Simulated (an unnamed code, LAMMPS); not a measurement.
## A vacancy of Al at several sites of amorphous 28Y2O3-72Al2O3 (mol %) (90 atoms)

At which site of amorphous 28Y2O3-72Al2O3 (mol %) (90 atoms) does a vacancy of Al cost least, and what about the site decides it?

Main program and level: unnamed code; Kohn-Sham DFT, RPBE, PAW (set soft_2), plane waves.

### Step 1. Starting point

The cell holds 90 atoms: 10 Y, 26 Al and 54 O. Cell: a = 10.295 Å, b = 10.295 Å, c = 10.295 Å, α = 90.0°, β = 90.0°, γ = 90.0°. 90 atoms (10 Er, 26 Al, 54 O) placed at random at 4.86 g/cm³, melted at 5000 K for 10 ps at fixed volume with the Morse and Coulomb pair potential with partial charges (Pedone, Malavasi, Menziani, Cormack and Segre, J. Phys. Chem. B 110, 11780 (2006)). Quenched from 5000 K to 300 K at 20 K/ps and fixed volume, held 10 ps at zero pressure, then minimised at fixed cell. Then Er was replaced by Y and the cell scaled by 1.009 (the potential has no terms for the new elements, so the cell is a start for a DFT relaxation).

As a file:

```cif
data_structure
_symmetry_space_group_name_H-M 'P 1'
_symmetry_Int_Tables_number 1
_cell_length_a 10.2955
_cell_length_b 10.2955
_cell_length_c 10.2955
_cell_angle_alpha 90.000
_cell_angle_beta 90.000
_cell_angle_gamma 90.000
_cell_volume 1091.29
loop_
_atom_site_label
_atom_site_type_symbol
_atom_site_fract_x
_atom_site_fract_y
_atom_site_fract_z
_atom_site_occupancy
Y1 Y 0.13798 0.41300 0.54164 1
Y2 Y 0.15130 0.24646 0.25677 1
Y3 Y 0.11825 0.79796 0.93170 1
Y4 Y 0.73862 0.70107 0.18188 1
Y5 Y 0.43655 0.72244 0.93384 1
Y6 Y 0.28188 0.37877 0.93327 1
Y7 Y 0.64368 0.15895 0.88786 1
Y8 Y 0.39030 0.94613 0.12613 1
Y9 Y 0.14437 0.61051 0.20472 1
Y10 Y 0.83127 0.99932 0.13627 1
Al11 Al 0.86524 0.34644 0.72862 1
Al12 Al 0.75074 0.80377 0.84530 1
Al13 Al 0.16723 0.07314 0.87622 1
Al14 Al 0.30101 0.59048 0.68055 1
Al15 Al 0.69660 0.21077 0.41865 1
Al16 Al 0.91038 0.02874 0.72260 1
Al17 Al 0.61720 0.95888 0.63366 1
Al18 Al 0.95525 0.26676 0.99456 1
Al19 Al 0.40461 0.16416 0.73869 1
Al20 Al 0.59292 0.46091 0.05382 1
Al21 Al 0.43152 0.23368 0.45878 1
Al22 Al 0.88174 0.56005 0.93741 1
Al23 Al 0.36626 0.91488 0.48271 1
Al24 Al 0.64926 0.51179 0.39152 1
Al25 Al 0.10019 0.94432 0.23898 1
Al26 Al 0.95100 0.13472 0.45570 1
Al27 Al 0.19635 0.07470 0.57437 1
Al28 Al 0.90406 0.39368 0.30092 1
Al29 Al 0.59343 0.18242 0.16904 1
Al30 Al 0.37959 0.43914 0.27296 1
Al31 Al 0.45382 0.71347 0.28627 1
Al32 Al 0.86422 0.61415 0.62904 1
Al33 Al 0.11283 0.76078 0.49080 1
Al34 Al 0.57394 0.41348 0.63830 1
Al35 Al 0.84145 0.85658 0.47192 1
Al36 Al 0.57898 0.69954 0.60459 1
O37 O 0.70600 0.56110 0.58472 1
O38 O 0.31528 0.35040 0.40637 1
O39 O 0.23168 0.05122 0.22531 1
O40 O 0.42558 0.22992 0.89091 1
O41 O 0.04440 0.96814 0.80312 1
O42 O 0.26694 0.69767 0.80346 1
O43 O 0.63304 0.30073 0.05873 1
O44 O 0.46924 0.83736 0.58396 1
O45 O 0.28103 0.96782 0.93883 1
O46 O 0.71146 0.82130 0.57198 1
O47 O 0.58002 0.66408 0.39087 1
O48 O 0.45442 0.28432 0.62762 1
O49 O 0.11849 0.21532 0.95987 1
O50 O 0.19796 0.63033 0.55056 1
O51 O 0.86096 0.27632 0.42783 1
O52 O 0.19429 0.90828 0.53410 1
O53 O 0.86244 0.67002 0.79666 1
O54 O 0.95740 0.31635 0.15769 1
O55 O 0.91438 0.39814 0.88905 1
O56 O 0.03371 0.92319 0.08874 1
O57 O 0.10079 0.79432 0.32246 1
O58 O 0.92064 0.99372 0.54471 1
O59 O 0.79424 0.51919 0.30448 1
O60 O 0.46049 0.50976 0.96229 1
O61 O 0.33626 0.59863 0.30658 1
O62 O 0.91975 0.19355 0.69971 1
O63 O 0.26655 0.39923 0.14908 1
O64 O 0.94257 0.46384 0.63230 1
O65 O 0.57626 0.04413 0.07407 1
O66 O 0.81086 0.85534 0.30935 1
O67 O 0.01216 0.61686 0.02843 1
O68 O 0.53045 0.74909 0.13503 1
O69 O 0.65629 0.08567 0.51909 1
O70 O 0.69287 0.33845 0.73934 1
O71 O 0.54170 0.47176 0.22724 1
O72 O 0.61225 0.35962 0.45905 1
O73 O 0.48673 0.20540 0.29583 1
O74 O 0.10939 0.19257 0.49187 1
O75 O 0.23345 0.44062 0.73429 1
O76 O 0.76464 0.96176 0.77069 1
O77 O 0.73440 0.55160 0.02232 1
O78 O 0.78122 0.82501 0.00705 1
O79 O 0.46594 0.55857 0.63714 1
O80 O 0.27080 0.74586 0.08521 1
O81 O 0.23725 0.12706 0.72621 1
O82 O 0.94728 0.72852 0.53265 1
O83 O 0.60188 0.74225 0.79494 1
O84 O 0.05888 0.45283 0.34121 1
O85 O 0.36002 0.08457 0.50577 1
O86 O 0.52261 0.04588 0.74134 1
O87 O 0.84784 0.14239 0.97075 1
O88 O 0.72829 0.14974 0.26430 1
O89 O 0.99407 0.06811 0.30399 1
O90 O 0.40075 0.86564 0.33118 1
```

Limits known from the start: The quench rate of 20 K/ps far exceeds what a furnace or splat quench reaches, so expect more defects and frozen-in strain than in a real sample. The starting topology of bonds comes from the classical model, and needn't be the one that DFT or experiment would give. Only the Γ point is sampled, in a cell whose shortest periodic width is 10 Å.

### Step 2. Single point at the start

The forces at the start show how far the geometry lies from a minimum of this functional.

Input file input.yaml:

```yaml
crystal:
  lattice:
    - [10.29549, 0.0, 0.0]
    - [0.0, 10.29549, 0.0]
    - [0.0, 0.0, 10.29549]
  atoms:
    - { symbol: "Y", position: [0.13798, 0.413, 0.54164] }
    - { symbol: "Y", position: [0.1513, 0.24646, 0.25677] }
    - { symbol: "Y", position: [0.11825, 0.79796, 0.9317] }
    - { symbol: "Y", position: [0.73862, 0.70107, 0.18188] }
    - { symbol: "Y", position: [0.43655, 0.72244, 0.93384] }
    - { symbol: "Y", position: [0.28188, 0.37877, 0.93327] }
    - { symbol: "Y", position: [0.64368, 0.15895, 0.88786] }
    - { symbol: "Y", position: [0.3903, 0.94613, 0.12613] }
    - { symbol: "Y", position: [0.14437, 0.61051, 0.20472] }
    - { symbol: "Y", position: [0.83127, 0.99932, 0.13627] }
    - { symbol: Al, position: [0.86524, 0.34644, 0.72862] }
    - { symbol: Al, position: [0.75074, 0.80377, 0.8453] }
    - { symbol: Al, position: [0.16723, 0.07314, 0.87622] }
    - { symbol: Al, position: [0.30101, 0.59048, 0.68055] }
    - { symbol: Al, position: [0.6966, 0.21077, 0.41865] }
    - { symbol: Al, position: [0.91038, 0.02874, 0.7226] }
    - { symbol: Al, position: [0.6172, 0.95888, 0.63366] }
    - { symbol: Al, position: [0.95525, 0.26676, 0.99456] }
    - { symbol: Al, position: [0.40461, 0.16416, 0.73869] }
    - { symbol: Al, position: [0.59292, 0.46091, 0.05382] }
    - { symbol: Al, position: [0.43152, 0.23368, 0.45878] }
    - { symbol: Al, position: [0.88174, 0.56005, 0.93741] }
    - { symbol: Al, position: [0.36626, 0.91488, 0.48271] }
    - { symbol: Al, position: [0.64926, 0.51179, 0.39152] }
    - { symbol: Al, position: [0.10019, 0.94432, 0.23898] }
    - { symbol: Al, position: [0.951, 0.13472, 0.4557] }
    - { symbol: Al, position: [0.19635, 0.0747, 0.57437] }
    - { symbol: Al, position: [0.90406, 0.39368, 0.30092] }
    - { symbol: Al, position: [0.59343, 0.18242, 0.16904] }
    - { symbol: Al, position: [0.37959, 0.43914, 0.27296] }
    - { symbol: Al, position: [0.45382, 0.71347, 0.28627] }
    - { symbol: Al, position: [0.86422, 0.61415, 0.62904] }
    - { symbol: Al, position: [0.11283, 0.76078, 0.4908] }
    - { symbol: Al, position: [0.57394, 0.41348, 0.6383] }
    - { symbol: Al, position: [0.84145, 0.85658, 0.47192] }
    - { symbol: Al, position: [0.57898, 0.69954, 0.60459] }
    - { symbol: O, position: [0.706, 0.5611, 0.58472] }
    - { symbol: O, position: [0.31528, 0.3504, 0.40637] }
    - { symbol: O, position: [0.23168, 0.05122, 0.22531] }
    - { symbol: O, position: [0.42558, 0.22992, 0.89091] }
    - { symbol: O, position: [0.0444, 0.96814, 0.80312] }
    - { symbol: O, position: [0.26694, 0.69767, 0.80346] }
    - { symbol: O, position: [0.63304, 0.30073, 0.05873] }
    - { symbol: O, position: [0.46924, 0.83736, 0.58396] }
    - { symbol: O, position: [0.28103, 0.96782, 0.93883] }
    - { symbol: O, position: [0.71146, 0.8213, 0.57198] }
    - { symbol: O, position: [0.58002, 0.66408, 0.39087] }
    - { symbol: O, position: [0.45442, 0.28432, 0.62762] }
    - { symbol: O, position: [0.11849, 0.21532, 0.95987] }
    - { symbol: O, position: [0.19796, 0.63033, 0.55056] }
    - { symbol: O, position: [0.86096, 0.27632, 0.42783] }
    - { symbol: O, position: [0.19429, 0.90828, 0.5341] }
    - { symbol: O, position: [0.86244, 0.67002, 0.79666] }
    - { symbol: O, position: [0.9574, 0.31635, 0.15769] }
    - { symbol: O, position: [0.91438, 0.39814, 0.88905] }
    - { symbol: O, position: [0.03371, 0.92319, 0.08874] }
    - { symbol: O, position: [0.10079, 0.79432, 0.32246] }
    - { symbol: O, position: [0.92064, 0.99372, 0.54471] }
    - { symbol: O, position: [0.79424, 0.51919, 0.30448] }
    - { symbol: O, position: [0.46049, 0.50976, 0.96229] }
    - { symbol: O, position: [0.33626, 0.59863, 0.30658] }
    - { symbol: O, position: [0.91975, 0.19355, 0.69971] }
    - { symbol: O, position: [0.26655, 0.39923, 0.14908] }
    - { symbol: O, position: [0.94257, 0.46384, 0.6323] }
    - { symbol: O, position: [0.57626, 0.04413, 0.07407] }
    - { symbol: O, position: [0.81086, 0.85534, 0.30935] }
    - { symbol: O, position: [0.01216, 0.61686, 0.02843] }
    - { symbol: O, position: [0.53045, 0.74909, 0.13503] }
    - { symbol: O, position: [0.65629, 0.08567, 0.51909] }
    - { symbol: O, position: [0.69287, 0.33845, 0.73934] }
    - { symbol: O, position: [0.5417, 0.47176, 0.22724] }
    - { symbol: O, position: [0.61225, 0.35962, 0.45905] }
    - { symbol: O, position: [0.48673, 0.2054, 0.29583] }
    - { symbol: O, position: [0.10939, 0.19257, 0.49187] }
    - { symbol: O, position: [0.23345, 0.44062, 0.73429] }
    - { symbol: O, position: [0.76464, 0.96176, 0.77069] }
    - { symbol: O, position: [0.7344, 0.5516, 0.02232] }
    - { symbol: O, position: [0.78122, 0.82501, 0.00705] }
    - { symbol: O, position: [0.46594, 0.55857, 0.63714] }
    - { symbol: O, position: [0.2708, 0.74586, 0.08521] }
    - { symbol: O, position: [0.23725, 0.12706, 0.72621] }
    - { symbol: O, position: [0.94728, 0.72852, 0.53265] }
    - { symbol: O, position: [0.60188, 0.74225, 0.79494] }
    - { symbol: O, position: [0.05888, 0.45283, 0.34121] }
    - { symbol: O, position: [0.36002, 0.08457, 0.50577] }
    - { symbol: O, position: [0.52261, 0.04588, 0.74134] }
    - { symbol: O, position: [0.84784, 0.14239, 0.97075] }
    - { symbol: O, position: [0.72829, 0.14974, 0.2643] }
    - { symbol: O, position: [0.99407, 0.06811, 0.30399] }
    - { symbol: O, position: [0.40075, 0.86564, 0.33118] }
kpoints:
  mp_grid: { grid: [1, 1, 1] }
hamiltonian:
  xc: rpbe
scf:
  occupations: { method: fixed }
output:
  forces: true
```

Command:

```
dft run input.yaml --threads 4 --pin off --max-ram 8192MiB --backend cpu --events-out ev --progress --plain --runs-dir out
```

Numbers of over 12 decimals in the logs are rounded to 6 here.

The program printed:

```text
[...]
Pseudopotentials: kind: paw
Pseudopotential: Y, paw, valence charge 11, recommended cutoff 420 eV (normal), Y.paw
Pseudopotential: Al, paw, valence charge 3, recommended cutoff 420 eV (normal), Al.paw
Pseudopotential: O, paw, valence charge 6, recommended cutoff 420 eV (normal), O.paw
[... 5 lines on functional and potentials left out ...]
Crystal: 90 atoms, lattice volume = 1091.292 Å³
Basis set: ecut = 420 eV, 21247 PW (Γ), exchange–correlation on 144×144×144 points (8 copies of the dense FFT grid, shifted against one another)
Bands: 346, of which v1, the nominal top of the filled ones, is band 256 counted from 1 (255 counted from 0)
Symmetry: 1 space group operations
Space group: P1 (ITA 1), of the structure as read, at distance tolerance 1.0e-4 Å
k-points: 1
[... 10 lines on functional and potentials left out ...]
Initial density: superposition of atomic densities (neutral atoms: chi_scale 0, normalization atom), corrected by the library's trained network
Initial wavefunctions: pseudopotential atomic-orbital guess
[...]
SCF iter   1: F=—  HF=-83476.474700 eV  |F-HF|=—  |Δ(HF+E_count)|=         —  Δρ=5.07e-3  dr2=3.05e-1  ethr=1.77e-3  ⟨swp⟩=5.0  Hψ=1053  notcnv=0  defer=88
preconditioner: auto → Resta (q_TF=auto, 2.405 Å⁻¹)  ε∞=3.6  [insulator: Δε(μ)=3.939 eV  Ē_g=15.575 eV  n_scr=250 (ndim 8)  ℏωp=24.9 eV  f_vac=0.032  ε∞_Penn≈3.6]
SCF iter   2: F=—  HF=-83476.433069 eV  |F-HF|=—  |Δ(HF+E_count)|=   4.16e-2  Δρ=2.55e-3  dr2=3.82e-2  ethr=5.96e-5  ⟨swp⟩=2.0  Hψ=533  notcnv=0  defer=88
SCF iter   3: F=—  HF=-83476.435516 eV  |F-HF|=—  |Δ(HF+E_count)|=   2.45e-3  Δρ=1.16e-3  dr2=1.39e-2  ethr=7.46e-6  ⟨swp⟩=2.0  Hψ=431  notcnv=0  defer=76
automatic band count: iteration 3 solves 334 bands in place of 346: the levels show a gap, and the empty bands left out lie too high to hold charge; the band table lists the bands solved (type scf.n_extra_bands for more)
SCF iter   4: F=—  HF=-83476.438478 eV  |F-HF|=—  |Δ(HF+E_count)|=   2.96e-3  Δρ=3.59e-4  dr2=1.28e-3  ethr=2.71e-6  ⟨swp⟩=2.0  Hψ=440  notcnv=0  defer=76
SCF iter   5: F=—  HF=-83476.438724 eV  |F-HF|=—  |Δ(HF+E_count)|=   2.46e-4  Δρ=1.40e-4  dr2=2.22e-4  ethr=2.50e-7  ⟨swp⟩=2.0  Hψ=477  notcnv=0  defer=76
[...]
SCF iter   9: F=—  HF=-83476.441444 eV  |F-HF|=—  |Δ(HF+E_count)|=   1.47e-6  Δρ=5.34e-6  dr2=2.70e-7  ethr=2.04e-10  ⟨swp⟩=2.0  Hψ=484  notcnv=0  defer=74
SCF iter  10: F=-83476.441445 eV  HF=-83476.441444 eV  |F-HF|=2.94e-8  |Δ(HF+E_count)|=   1.78e-7  Δρ=1.22e-6  dr2=1.75e-8  ethr=1.95e-11  ⟨swp⟩=4.0  Hψ=1008  notcnv=0
SCF 1 converged in 10 iterations: F = -83476.441445 eV  dr2 = 1.75e-8
[...]
SCF converged after 10 iterations
Free energy (F): -83476.441445 eV
Harris-Foulkes:  -83476.441444 eV  (|F-HF|=2.94e-8)
Internal energy: -83476.441445 eV  (E = F + TS)
E sigma→0 (E₀):  -83476.441445 eV
Fermi energy:    6.404684 eV
--- Per-component energies (eV) ---
[...]
Σ components = -83476.441445   (vs F -83476.441445, Δ=0.00e0)
--- Forces (eV/Å), atoms counted from 1 ---
  atom   1  Y     -0.37436658     0.13036425     0.70141645
  atom   2  Y      0.40476560    -0.92115288    -0.66643489
  atom   3  Y     -0.16951914    -0.01443416     0.37142093
  atom   4  Y     -0.49717985     0.15224911    -0.02710851
[...]
atom  90  O     -0.19192656     0.27372480    -1.25788040
  max |Σ_I F_I| component: 3.09e-5 eV/Å
```

Run time: 17 s. Hardware: 4 threads of Intel Xeon Platinum 8488C (Sapphire Rapids), shared host; peak memory 1.3 GiB.

The r.m.s. force at the start is 0.52 eV/Å.

### Step 3. Relaxation

With the cell held, the atoms are moved downhill towards a nearby minimum.

Input file input.yaml:

```yaml
crystal:
  lattice:
    - [10.29549, 0.0, 0.0]
    - [0.0, 10.29549, 0.0]
    - [0.0, 0.0, 10.29549]
  atoms:
    [... the 90 atom lines of step 2 ...]
kpoints:
  mp_grid: { grid: [1, 1, 1] }
hamiltonian:
  xc: rpbe
scf:
  occupations: { method: fixed }
output:
  forces: true
relax:
  f_tol: 0.05
  max_steps: 120
```

The program printed:

```text
[...]
Crystal: 90 atoms, lattice volume = 1091.292 Å³
Basis set: ecut = 420 eV, 21247 PW (Γ), exchange–correlation on 144×144×144 points (8 copies of the dense FFT grid, shifted against one another)
Bands: 346, of which v1, the nominal top of the filled ones, is band 256 counted from 1 (255 counted from 0)
Symmetry: 1 space group operations
[...]
k-points: 1
[...]
SCF iter   1: F=—  HF=-83476.474700 eV  |F-HF|=—  |Δ(HF+E_count)|=         —  Δρ=5.07e-3  dr2=3.05e-1  ethr=1.77e-3  ⟨swp⟩=5.0  Hψ=1053  notcnv=0  defer=88
[...]
SCF iter   7: F=-83476.441439 eV  HF=-83476.441433 eV  |F-HF|=6.38e-6  |Δ(HF+E_count)|=   3.50e-5  Δρ=2.57e-5  dr2=8.05e-6  ethr=9.81e-9  ⟨swp⟩=4.0  Hψ=855  notcnv=0
SCF 1 converged in 7 iterations: F = -83476.441439 eV  dr2 = 8.05e-6
[...]
relax step   1: F+E_penalty+E_count = -83476.44143904 eV  Δ(F+E_penalty+E_count) = +0.000e0 eV  max|allowed force component| = 1.682e0 eV/Å  Δτ_max = 0.0000 Å  (7 SCF iters, dr2 threshold 6.25e-5 eV, accepted)
[... from here on, the SCF cycles and remarks between the steps are left out ...]
relax step   2: F+E_penalty+E_count = -83477.51507032 eV  Δ(F+E_penalty+E_count) = -1.074e0 eV  max|allowed force component| = 1.011e0 eV/Å  Δτ_max = 0.1833 Å  (6 SCF iters, dr2 threshold 1.00e-4 eV, accepted)
relax step   3: F+E_penalty+E_count = -83477.98152221 eV  Δ(F+E_penalty+E_count) = -4.665e-1 eV  max|allowed force component| = 4.085e-1 eV/Å  Δτ_max = 0.0932 Å  (6 SCF iters, dr2 threshold 6.39e-5 eV, accepted)
relax step   4: F+E_penalty+E_count = -83478.21066872 eV  Δ(F+E_penalty+E_count) = -2.291e-1 eV  max|allowed force component| = 3.195e-1 eV/Å  Δτ_max = 0.2000 Å  (7 SCF iters, dr2 threshold 2.72e-5 eV, accepted)
relax step   5: F+E_penalty+E_count = -83478.33541323 eV  Δ(F+E_penalty+E_count) = -1.247e-1 eV  max|allowed force component| = 2.571e-1 eV/Å  Δτ_max = 0.2000 Å  (7 SCF iters, dr2 threshold 1.67e-5 eV, accepted)
relax step   6: F+E_penalty+E_count = -83478.37736271 eV  Δ(F+E_penalty+E_count) = -4.195e-2 eV  max|allowed force component| = 1.929e-1 eV/Å  Δτ_max = 0.1982 Å  (7 SCF iters, dr2 threshold 4.04e-5 eV, accepted)
relax step   7: F+E_penalty+E_count = -83478.39258488 eV  Δ(F+E_penalty+E_count) = -1.522e-2 eV  max|allowed force component| = 1.253e-1 eV/Å  Δτ_max = 0.0454 Å  (6 SCF iters, dr2 threshold 2.09e-5 eV, accepted)
relax step   8: F+E_penalty+E_count = -83478.40157831 eV  Δ(F+E_penalty+E_count) = -8.993e-3 eV  max|allowed force component| = 3.072e-2 eV/Å  Δτ_max = 0.0247 Å  (6 SCF iters, dr2 threshold 6.62e-6 eV, accepted)
relax step   9: F+E_penalty+E_count = -83478.40157903 eV  Δ(F+E_penalty+E_count) = -7.182e-7 eV  max|allowed force component| = 3.067e-2 eV/Å  Δτ_max = 0.0000 Å  (4 SCF iters, accepted)
SCF converged after 4 iterations
Free energy (F): -83478.401579 eV
[...]
Internal energy: -83478.401579 eV  (E = F + TS)
E sigma→0 (E₀):  -83478.401579 eV
Fermi energy:    6.316843 eV
[...]
Σ components = -83478.401579   (vs F -83478.401579, Δ=0.00e0)
--- Forces (eV/Å), atoms counted from 1 ---
  atom   1  Y      0.00396275     0.01408545     0.02028010
  atom   2  Y      0.00120070     0.00828723    -0.00511204
  atom   3  Y      0.00976795     0.00282138    -0.00269491
  atom   4  Y     -0.00352800    -0.00292285    -0.02058654
[...]
atom  90  O     -0.00127816     0.00802661     0.00919763
  max |Σ_I F_I| component: 1.72e-4 eV/Å
--- Relaxed structure (9 steps of the walk, 9 accepted, 0 SCFs on fresh bases) ---
  F+E_penalty+E_count = -83478.40157903 eV   max|allowed force component| = 3.067e-2 eV/Å
  atoms:
    - { symbol: Y, position: [0.127892, 0.415864, 0.545076] }
    - { symbol: Y, position: [0.157147, 0.242485, 0.251196] }
    - { symbol: Y, position: [0.117596, 0.799764, 0.938446] }
    - { symbol: Y, position: [0.736057, 0.706240, 0.180471] }
[...]
- { symbol: O, position: [0.400583, 0.862016, 0.323922] }
```

Wall time 64 s (4 threads); peak memory 1.3 GiB; 3.8 min of CPU time.

The relaxation converged after 9 steps, 1.96 eV below its start, with a largest force component of 0.031 eV/Å.

(Part 1 of 4 ends here.)

[Logs are printed without paths, hosts, clocks, repeated set-up lines and the standing remarks that a program may print on its own settings, such as how far it seeks lower states.]

[Hosts, paths, dates, database ids (printed as entryN), source tags and the programs' standing remarks are cut or masked in the printed files.]
